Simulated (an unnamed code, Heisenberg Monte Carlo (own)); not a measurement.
# From J_ij to an ordering temperature, by hand: CrTe2

The couplings of CrTe2 come from one DFT run. What ordering temperature do they give in mean field, and can the program's values be reproduced by hand?

Main program and level: unnamed code; PBEsol with U = 3.5 eV on Cr d; plane-wave spin-polarised DFT, collinear, default PAW files, exchange couplings from one run's states.

In doubt: couplings from runs with rigid moments are approximate, which bears on exchange couplings and what follows from them.

### Step 1. The structure

The structure is trigonal, space group P-3m1 (No. 164). The conventional cell has a = 3.863 Å, b = 3.863 Å, c = 6.200 Å, α = 90.00°, β = 90.00°, γ = 120.00°. Nearest to Cr lie 6 Te at 2.71 Å. Te has 3 Cr at 2.71 Å nearest. Farther neighbours and most contacts between anions are not listed.

As a file:

```cif
data_structure
_symmetry_space_group_name_H-M 'P-3m1'
_symmetry_Int_Tables_number 164
_cell_length_a 3.8633
_cell_length_b 3.8633
_cell_length_c 6.1996
_cell_angle_alpha 90.000
_cell_angle_beta 90.000
_cell_angle_gamma 120.000
_cell_volume 80.13
loop_
_atom_site_label
_atom_site_type_symbol
_atom_site_symmetry_multiplicity
_atom_site_Wyckoff_symbol
_atom_site_fract_x
_atom_site_fract_y
_atom_site_fract_z
_atom_site_occupancy
Cr1 Cr 1 b 0.00000 0.00000 0.50000 1
Te1 Te 2 d 0.33333 0.66667 0.25212 1
```

### Step 2. The couplings

Input file input.yaml:

```yaml
crystal:
  lattice:
    - [3.8632595901, 0.0, 0.0]
    - [-1.9316297951, 3.3456809465, 0.0]
    - [0.0, 0.0, 12.3991064244]
  atoms:
    - { symbol: Cr, position: [0.0, 0.0, 0.25], spin: 3.4 }
    - { symbol: Cr, position: [0.0, 0.0, 0.75], spin: -3.4 }
    - { symbol: Te, position: [0.33333333, 0.66666667, 0.126062265] }
    - { symbol: Te, position: [0.33333333, 0.66666667, 0.626062265] }
    - { symbol: Te, position: [0.66666667, 0.33333333, 0.373937735] }
    - { symbol: Te, position: [0.66666667, 0.33333333, 0.873937735] }
magnetization:
  spin_polarized: true
kpoints:
  mp_grid: { grid: [10, 10, 3] }
  band_path:
    path:
      - [0.0, 0.0, 0.0]
      - [0.5, 0.0, 0.0]
      - [0.3333333333, 0.3333333333, 0.0]
      - [0.0, 0.0, 0.0]
      - [0.0, 0.0, 0.5]
      - [0.5, 0.0, 0.5]
      - [0.3333333333, 0.3333333333, 0.5]
    npoints: 11
hamiltonian:
  xc: pbesol
  hubbard:
    sites: [{ species: Cr, l: d, u_eff: 3.5, starting_ns: occupation_matrices }]
scf:
  occupations: { method: fermi_dirac, width: 0.1 }
  lower_state_search: "off"
output:
  write_bands: true
  eigenstates:
    nscf_kmesh: { grid: [10, 10, 3] }
    top_band: c92
    exchange_couplings: { magnetic: [{ species: Cr }] }
checkpoint:
  read: ground.run
```

The run is started by

```console
> dft run input.yaml --threads 4 --pin off --max-ram 8192MiB --backend cpu --events-out ev --progress --plain --runs-dir out
```

Numbers of over 12 decimals in the logs are rounded to 6 here.

What it wrote:

```text
[...]
k-point 1 ↑: bands = [... 42 lower, 10.2726, 10.2899, 10.2899, 10.5454, 10.5454, 12.0901, 12.0901, 12.7866, ... 10 higher]
  k-point 2 ↑: bands = [... 42 lower, 9.6006, 10.0272, 10.0378, 10.3926, 10.7297, 11.5463, 11.9875, 12.7695, ... 10 higher]
  k-point 35 ↓: bands = [... 42 lower, 7.4436, 7.8201, 7.9974, 8.4844, 8.7883, 10.7369, 10.9787, 13.0934, ... 10 higher]
Occupation matrices written to <dir>
[key lines of the parts left out:]
SCF converged after 12 iterations
Magnetization: 0.0000 μB (46.0000 up, 46.0000 down)
Free energy (F): -34301.053930 eV
Fermi energy:    9.495385 eV
```

Elapsed: 11 min, on 4 threads of Intel Xeon at 2.70GHz, shared host; peak memory 3.7 GiB; 41 min of CPU time.

This run about the antiferromagnetic state, at constrained moments, gave the couplings below. The convention is E = −Σ J_ij e_i·e_j over ordered pairs of unit vectors, so every pair counts twice and J > 0 favours parallel moments. The Cr atoms that carry the moments see the same couplings, so one of them stands for all; s is +1 for neighbours whose moment is parallel in this state and −1 for opposed ones.

| distance (Å) | neighbours z | s | J (meV) |
| --- | --- | --- | --- |
| 3.86 | 6 | +1 | 11.5 |
| 6.20 | 2 | -1 | 1.2 |
| 6.69 | 6 | +1 | 1.37 |
| 7.30 | 12 | -1 | -0.0117 |
| 7.73 | 6 | +1 | -0.812 |
| 9.12 | 6 | -1 | -2.07 |
| 9.12 | 6 | -1 | -0.112 |
| 9.91 | 12 | -1 | -0.144 |
| 10.22 | 12 | +1 | -0.364 |

Shells beyond 10.22 Å are left out: from this cut on the running sum stays, over the next shells, within 2.5 % of the sum out to 11.6 Å, so closeness to the program's value is partly built in; the exercise shows the formula.

### Step 3. The molecular field

In mean field each spin sees h = 2 J₀ m along its own direction, with J₀ = Σ z s J (the 2 comes from counting each pair twice). For classical unit spins m = coth x − 1/x with x = h/k_BT, which is x/3 for small x, so order sets in at k_BT = 2 J₀/3.

| distance (Å) | z × s × J | term (meV) | running J₀ (meV) | 2 J₀/3k_B (K) |
| --- | --- | --- | --- | --- |
| 3.86 | 6 × (+1) × (11.5) | 69 | 69 | 534 |
| 6.20 | 2 × (-1) × (1.2) | -2.4 | 66.6 | 515 |
| 6.69 | 6 × (+1) × (1.37) | 8.22 | 74.8 | 579 |
| 7.30 | 12 × (-1) × (-0.0117) | 0.140 | 75.0 | 580 |
| 7.73 | 6 × (+1) × (-0.812) | -4.87 | 70.1 | 542 |
| 9.12 | 6 × (-1) × (-2.07) | 12.4 | 82.5 | 638 |
| 9.12 | 6 × (-1) × (-0.112) | 0.672 | 83.2 | 644 |
| 9.91 | 12 × (-1) × (-0.144) | 1.73 | 84.9 | 657 |
| 10.22 | 12 × (+1) × (-0.364) | -4.37 | 80.5 | 623 |

With k_B = 0.08617 meV/K: T = 2 × 80.54 / (3 × 0.08617) = 623 K. The program, summing all shells, gives 626 K.

### Step 4. A check against total energies

The energy of a collinear order is −Σ z s J a spin, with the signs s of that order. Summed by program over every pair out to 11.6 Å, against the free energies of self-consistent runs at a smearing of 0.1 eV (meV a magnetic atom, above «antiferro q=(0,0,1/2) +−»; q in fractions of the reciprocal vectors of the smallest cell):

| typed order | from the couplings | self-consistent | largest moment (μB) |
| --- | --- | --- | --- |
| ferro + | 25.1 | 30.7 | 3.34 |
| antiferro q=(0,1/2,0) +− | 104 | 110 | 3.32 |
| antiferro q=(0,1/2,1/2) +− | 114 | 120 | 3.30 |

### Step 5. What came out

- J₀ from the table: 80.5 meV
- mean-field temperature by hand: 623 K
- mean-field temperature of the program: 626 K

The table gives J₀ = 80.5 meV and a mean-field temperature of 623 K, 0.39 % from the program's value. Summed by distance, the neighbours at 3.86 Å support the order most, with 69 meV. The negative terms, 3 of 9, work against the order and lower J₀ by 11.6 meV together. The couplings miss the energies of the other orders by up to 18 %; leaving out the last 1 Å of pairs moves the sums by up to 0.674 meV. Fluctuations lower the estimate: 432 K by Tyablikov, 429 K by Monte Carlo (own code), smoothed heat-capacity peak and 478 K by its susceptibility peak, against 626 K in mean field. The measured 320 K (Curie temperature; “Stability of the In-Plane Room Temperature van der Waals Ferromagnet Chromium Ditelluride and Its Conversion to Chromium-Interleaved CrTe2 Compounds” (2023, arxiv:2301.09127)) is not set against the computed temperatures: the state computed is of another kind than the measured one, or its couplings lead away from it.

To bear in mind: In sibling runs with other settings (the Hubbard U, the kind of rotation, the functional and Hund's J; 2 of 7 at rigid moments) the mean-field temperature, where this order stays the lowest by its couplings, runs from 405 to 698 K; it is not, or not firmly, in 1 (U = 0). This exercise is set only for crystals whose listed pairs give the program's mean-field value within 4 %, so that agreement is no test of the method. Temperatures are for classical spins of fixed length. The cell is a computed entry of a database, at its computed volume; whether it is the phase that this substance takes at low temperature was not checked, so the results belong to this structure alone. The program's own search for lower states was off in the run that this rests on. This state has no gap, for one spin at least. Whether the real crystal is a metal was not checked: correlation or a distortion that this level or cell lacks can open a gap in such compounds, and a U can create order in a metal.

[Logs and program files are shortened in this print: banners, set-up blocks, solver, clock and traceback lines can be left out without a mark of their own.]

[Logs are printed without paths, hosts, clocks, repeated set-up lines and the standing remarks that a program may print on its own settings, such as how far it seeks lower states.]

[Hosts, paths, dates, database ids (printed as entryN), source tags and the programs' standing remarks are cut or masked in the printed files.]

[Where a cell is said to come from a database of computed structures, the database is the Materials Project.]
